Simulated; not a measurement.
# From PBE to G0W0: AlAs (F-43m)

Wanted: the gap of AlAs (F-43m) with a many-body correction, and the time that it takes.

Program: an electronic-structure code. Level of theory: PBE, then G0W0 on it, plane waves, PAW. Results are calculated unless marked as measured.

**What was measured.**

- Gap 3.018 eV: lowest direct gap at Gamma; earlier measurement quoted from literature, technique not stated; 300 K; bulk crystal (pure AlAs, literature value used as model input) (quoted in “Simultaneous Measurement of Mid-Infrared Refractive Indices in Thin-Film Heterostructures: Methodology and Results for GaAs/AlGaAs”, 2023, arxiv:2301.08293).

## Step 1: Starting point

The structure is cubic, space group F-43m (No. 216). The conventional cell has a = 5.661 Å, b = 5.661 Å, c = 5.661 Å, α = 90.00°, β = 90.00°, γ = 90.00°. Nearest to Al lie 4 As at 2.45 Å. Nearest to As lie 4 Al at 2.45 Å. Farther neighbours are not listed.

The cell and positions come from the Crystallography Open Database and are kept as given unless a step says otherwise.

## Step 2: Bands along the symmetry lines

Levels along a band path and on the mesh show where this functional puts the band edges.

This step: DFT, PBE, plane waves, PAW; PAW set soft_1.

The input, input.yaml:

```yaml
crystal:
  lattice:
    - [0.0, 2.8304, 2.8304]
    - [2.8304, 0.0, 2.8304]
    - [2.8304, 2.8304, 0.0]
  atoms:
    - { symbol: Al, position: [0.0, 0.0, 0.0] }
    - { symbol: As, position: [0.25, 0.25, 0.25] }
kpoints:
  mp_grid: { grid: [8, 8, 8] }
  band_path:
    path:
      - [[0.0, 0.0, 0.0], [-0.5, -0.5, 0.0], [-0.375, -0.375, 0.25]]
      - [[-0.375, 0.0, 0.375], [0.0, 0.0, 0.0], [0.0, 0.0, 0.5], [-0.5, -0.25, 0.25], [-0.5, -0.5, 0.0]]
    npoints: 10
hamiltonian:
  xc: pbe
  pseudopotentials: { kind: paw, paw: { folder: soft_1 } }
scf:
  occupations: { method: fermi_dirac, width: 0.02 }
  n_extra_bands: 4
output:
  eigenvalues: true
  write_density: true
  write_potential: true
  elf: true
  volumetric_format: npy
```

Launch:

```sh
dft run input.yaml --threads 3 --pin off --max-ram 92160MiB --backend cuda --events-out ev --progress --plain --runs-dir out --devices 1 --max-vram 13GiB
```

Numbers of over 12 decimals in the logs are rounded to 6 here.

The program printed:

```text
scf.n_extra_bands = 4 over 9 filled bands (N_el = 18.0): the run solves 13 bands
GPUs: using 1 of 1 available (devices: 1).
Engine: dft, x86_64-unknown-linux-gnu
Pseudopotentials: kind: paw
Pseudopotential: Al, paw, valence charge 3, recommended cutoff 420 eV (normal), soft_1/Al.paw
Pseudopotential: As, paw, valence charge 15, recommended cutoff 420 eV (normal), soft_1/As.paw
Functional definition: PBE
  parameter kappa = 0.804
  parameter beta = 0.066725
  exchange = pbe_x(kappa = kappa, mu = beta*pi^2/3)
  correlation = pbe_c(beta = beta)
device memory: the entry about to start is reckoned to put 0.7 GiB on a device that reports 57.7 GiB free (of which the cap on the GPU budget leaves the run 13.0 GiB)
GPU FFT provider: cuFFT
GPU libraries: cuBLAS 13.8.2, cuFFT 12.4.0, cuSOLVER 12.3.4
Crystal: 2 atoms, lattice volume = 45.350 Å³
Basis set: ecut = 420 eV, 893 PW (Γ)
Bands: 13, of which v1, the nominal top of the filled ones, is band 9 counted from 1 (8 counted from 0)
Symmetry: 24 space group operations
Space group: F-43m (ITA 216), of the structure as read, at distance tolerance 3.6e-5 Å
k-points: 29 of 512 (time reversal used)
Non-local potential: Al, projectors of the file, l = 0: 2, l = 1: 2, l = 2: 1
Non-local potential: As, projectors of the file, l = 0: 2, l = 1: 2, l = 2: 3, l = 3: 1
PAW form: soft (Blöchl's): semilocal exchange-correlation on the pseudo side does not see the compensation charge
PAW one-centre angular grid: Al, 110 points (default); XC on 64 Gauss nodes
PAW one-centre angular grid: As, 590 points (default); XC on 64 Gauss nodes
Initial density: superposition of atomic densities (chi_scale 0.1, normalization cell, long waves kept (reshape's long-wave potential 0.00 eV rms))
Initial wavefunctions: pseudopotential atomic-orbital guess
GPU buffer pool allocated for 19683 grid points (all kernels)
GPU transforms: local potential and band sums: pruned to the plane-wave sphere, on 25×27×27
Functional: x = pbe(κ = 0.804, μ = 0.219515), c = pbe(β = 0.066725)
SCF iter   1: F=—  HF=-5394.738548 eV  |F-HF|=—  |Δ(HF+E_count)|=         —  Δρ=3.65e-2  dr2=6.78e-1  ethr=3.10e-3  ⟨swp⟩=5.6  Hψ=2260  notcnv=0
preconditioner: auto → none  [insulator: Δε(μ)=1.808 eV  Ē_g=10.102 eV  σ=0.020 eV  W_gap=1.00  n_scr=14 (ndim 8)  ℏωp=15.6 eV  f_vac=0.000  D(μ)=0.00/eV (n_scr^D=0)  ε∞_Penn≈3.4]
SCF iter   2: F=—  HF=-5394.621595 eV  |F-HF|=—  |Δ(HF+E_count)|=   1.17e-1  Δρ=1.68e-2  dr2=9.49e-2  ethr=3.10e-3  ⟨swp⟩=2.1  Hψ=737  notcnv=0
SCF iter   3: F=—  HF=-5394.612653 eV  |F-HF|=—  |Δ(HF+E_count)|=   8.94e-3  Δρ=4.21e-3  dr2=9.23e-3  ethr=5.27e-4  ⟨swp⟩=3.0  Hψ=754  notcnv=0
SCF iter   4: F=—  HF=-5394.609956 eV  |F-HF|=—  |Δ(HF+E_count)|=   2.70e-3  Δρ=8.26e-4  dr2=1.62e-4  ethr=5.13e-5  ⟨swp⟩=2.1  Hψ=756  notcnv=0
SCF iter   5: F=—  HF=-5394.609990 eV  |F-HF|=—  |Δ(HF+E_count)|=   3.36e-5  Δρ=1.99e-4  dr2=7.13e-6  ethr=9.00e-7  ⟨swp⟩=2.7  Hψ=493  notcnv=0
SCF iter   6: F=—  HF=-5394.610024 eV  |F-HF|=—  |Δ(HF+E_count)|=   3.38e-5  Δρ=2.34e-5  dr2=1.28e-7  ethr=3.96e-8  ⟨swp⟩=2.2  Hψ=491  notcnv=0
SCF iter   7: F=-5394.610024 eV  HF=-5394.610024 eV  |F-HF|=8.55e-11  |Δ(HF+E_count)|=   1.91e-7  Δρ=1.76e-6  dr2=1.61e-9  ethr=5.56e-10  ⟨swp⟩=3.7  Hψ=1393  notcnv=0
SCF 1 converged in 7 iterations: F = -5394.610024 eV  dr2 = 1.61e-9
  greatest PAW one-centre occupation: 0.999 electrons in one spin orbital (limit 2), on the As atom at site 1 (counted from 0), in its partial waves of l = 2
device memory: the entry about to start is reckoned to put 0.8 GiB on a device that reports 59.2 GiB free (of which the cap on the GPU budget leaves the run 13.0 GiB)
NSCF: frozen V_eff on 62 k-points, pencils in batches of 32, up to order 60
SCF converged after 7 iterations
Free energy (F): -5394.610024 eV
Harris-Foulkes:  -5394.610024 eV  (|F-HF|=8.55e-11)
Internal energy: -5394.610024 eV  (E = F + TS)
E sigma→0 (E₀):  -5394.610024 eV
Fermi energy:    6.832437 eV
--- Per-component energies (eV) ---
  E_band       = -271.021119
  E_kinetic    = 120.975765
  E_local      = -2379.862604  (includes V_loc(G=0)·N_el)
  E_nonlocal   = -383.149575
  E_hartree    = 1295.111535
  E_xc         = -108.371057
  E_vxc        = -103.281773  (∫ρ·V_xc dr)
  E_paw        = -2482.978025  (= ΣΔE_a)
  E_vpaw       = -115.924204  (= ΣTr[D̂ρ^β])
  E_aug_tail   = -0.000005  (compensation charges beyond the density's cutoff)
  E_ewald      = -1456.336059
  E_smearing   = -0.000000  (= −TS)
  E_closure    = 0.000000  (closes the sum)
  Σ components = -5394.610024   (vs F -5394.610024, Δ=0.00e0)
--- Band table (eV; the first three rows and the last of 29) ---
  k-point 0: bands = [... 5 lower, -5.7517, 6.1098, 6.1098, 6.1098, 8.1662, 10.4135, 10.4135, 10.4135]
  k-point 1: bands = [... 5 lower, -5.5992, 4.6870, 5.9498, 5.9498, 8.9120, 10.6947, 10.6947, 10.8166]
  k-point 2: bands = [... 5 lower, -5.1762, 2.7319, 5.6336, 5.6336, 8.7349, 11.0344, 11.0344, 12.5668]
  k-point 28: bands = [... 5 lower, -3.7583, 1.0346, 2.9419, 3.2974, 10.4384, 11.7611, 11.8253, 12.1765]
```

It took 9.4 s on 1 × NVIDIA H100 80GB HBM3 (shared by 6 runs) with 3 threads of AMD EPYC 7R13 (Zen 3), shared host; peak memory 0.9 GiB.

Numbers from this step:

- filled bands: 9
- gap: 1.445 eV
- valence top at: Γ
- conduction bottom at: X
- least direct gap: 2.056 eV

Over mesh and path the gap is 1.445 eV, from k = Γ to k = (-0.500, -0.500, 0.000). The least direct gap found is 2.056 eV, at k = Γ.

The electronic bands at the labelled points (eV, zero at the top of the highest nominally filled band):

```
    point  band 6  band 7  band 8  band 9  band 10  band 11  band 12  band 13
        Γ  -11.86    0.00    0.00    0.00     2.06     4.30     4.30     4.30
  halfway  -11.09   -3.21   -1.34   -1.34     2.60     3.78     6.85     6.85
        X   -9.90   -5.42   -2.17   -2.17     1.45     2.30    10.33    10.33
  halfway   -9.89   -5.34   -2.71   -2.07     1.80     3.03     9.53     9.59
        U   -9.93   -5.16   -3.40   -1.79     2.25     4.98     8.18     8.33
jump to K   -9.93   -5.16   -3.40   -1.79     2.25     4.98     8.18     8.33
  halfway  -11.02   -3.68   -1.99   -0.46     3.72     4.97     5.19     5.93
        Γ  -11.86    0.00    0.00    0.00     2.06     4.30     4.30     4.30
  halfway  -11.29   -3.38   -0.48   -0.48     2.63     4.92     4.92     6.46
        L  -10.45   -5.56   -0.82   -0.82     2.15     4.69     4.69     7.76
  halfway  -10.19   -5.25   -2.68   -1.53     3.68     4.26     6.69     7.65
        W   -9.87   -5.08   -3.17   -2.81     4.33     5.65     5.72     6.07
  halfway   -9.88   -5.27   -2.68   -2.53     2.50     3.41     8.13     8.86
        X   -9.90   -5.42   -2.17   -2.17     1.45     2.30    10.33    10.33
```

The electronic bands as a text plot (rows in eV, shown from -8.0 to 4.3 only):

```
    4.0 |+++ ++                     ++++             +++++ +++
    3.5 |   +  ++       +    +++++++                 ++     +
    3.0 |  + ++  +     +    +       +     ++        +        ++
    2.5 | +    +  +++++    +         +  ++  +++   ++           ++
    2.0 |+      ++     ++++           ++       +++            +
    1.5 |         +++++                                        ++
    1.0 |
    0.5 |
   -0.1 |**                      **********
   -0.6 | ***                  **   **  *  *******
   -1.1 |  * **             ***   ***    *        ****
   -1.6 |   *  **         **     *        *        ** **
   -2.1 |        *********      * **                 *  *      **
   -2.6 |    **        *       *           *          *  ******
   -3.1 |      *        **  ***  *          *          ******
   -3.6 |       *         **    *
   -4.2 |                      *             *
   -4.7 |        *          ***               *
   -5.2 |         **********                   *    *************
   -5.7 |                                       ****
   -6.2 |
   -6.7 |
   -7.2 |
   -7.7 |
         Γ           X  U|K            Γ         L        W     X
```

Electrostatic potential energy in the ac plane of a cell with a along [110], b along [-110] and c along [001] of the cube at fractional y = 0.000, with atoms of Al and As within 0.2 Å of it. With pseudopotentials it is smooth inside the atoms' cores, unlike the true potential.

Ten even steps from '_' (-9 eV) to '@' (21 eV), each cell a mean:
```
**..__--==--====::__==**..__--==--====::__==
____::::______..--..______::::______..--..__
::----__::##++__::--::::----__::##++__::--::
++++--__**@@@@....==++++++--__**@@@@....==++
**++==__::##++__::++****++==__::##++__::++**
****++--______..==++******++--______..==++**
******++==----++++**********++==----++++****
********++++++++**************++++++++******
********************************************
********************************************
++++**************++++++++**************++++
====++++******++++++======++++******++++++==
__..==++++****++==::..__..==++++****++==::..
::__..==++**++++--__..::__..==++**++++--__..
@@::__==++++++==::__**@@::__==++++++==::__**
```
Columns run along a (8.0 Å; values clipped at the 3rd and 97th percentile), rows up along c (5.7 Å), edges of the conventional cell, whose origin can differ from the input's. Atoms in or near the plane, at fractional coordinates: Al at (0.50, 0.00), Al at (0.00, 0.00), As at (0.75, 0.75), As at (0.25, 0.75).

Valence density in the ac plane of a cell with a along [110], b along [-110] and c along [001] of the cube at fractional y = 0.000, with atoms of Al and As within 0.2 Å of it. It is the smooth field of the valence electrons, not physical close to the nuclei.

Ten steps, logarithmic in the rise over the least value, from '_' (0 e/Å³) to '@' (36 e/Å³), each cell a mean:
```
____..............________..............____
__......::--::::....____......::--::::....__
__....::++##**--....____....::++##**--....__
____..::##@@%%==....______..::##@@%%==....__
____..::++##**--..________..::++##**--..____
______..::--::..____________..::--::..______
________......________________......________
____________________________________________
____________________________________________
____________________________________________
____________________________________________
____________________________________________
____________________________________________
____________________________________________
____________________________________________
```
Columns run along a (8.0 Å), rows up along c (5.7 Å), edges of the conventional cell, whose origin can differ from the input's. Atoms in or near the plane, at fractional coordinates: Al at (0.50, 0.00), Al at (0.00, 0.00), As at (0.75, 0.75), As at (0.25, 0.75).

(Part 1 of 2 ends here.)

[Paths, hosts, dates, memory and timing lines, banners, echoed tables and standing remarks are left out of the program output.]

[Logs are printed without paths, hosts, clocks, repeated set-up lines and the standing remarks that a program may print on its own settings, such as how far it seeks lower states.]

[Runs of the session that timed out or met a known fault of the program may be left out.]

[Cells called generated may have been cut or substituted from an entry of the Crystallography Open Database or the Materials Project.]

[Hosts, paths, dates, database ids (printed as entryN), source tags and the programs' standing remarks are cut or masked in the printed files.]

[Where an RPA ε∞ is given, it is that of the G0W0 mesh and is not shown converged in it. Names of k-points follow the symmetry that the program found, which can be lower than the space group named. Band edges on a path are those of the sampled points; other points can move an edge, and change direct to indirect where valleys lie close.]

[Hybrid gaps are those of their k-mesh and are not shown converged in it.]
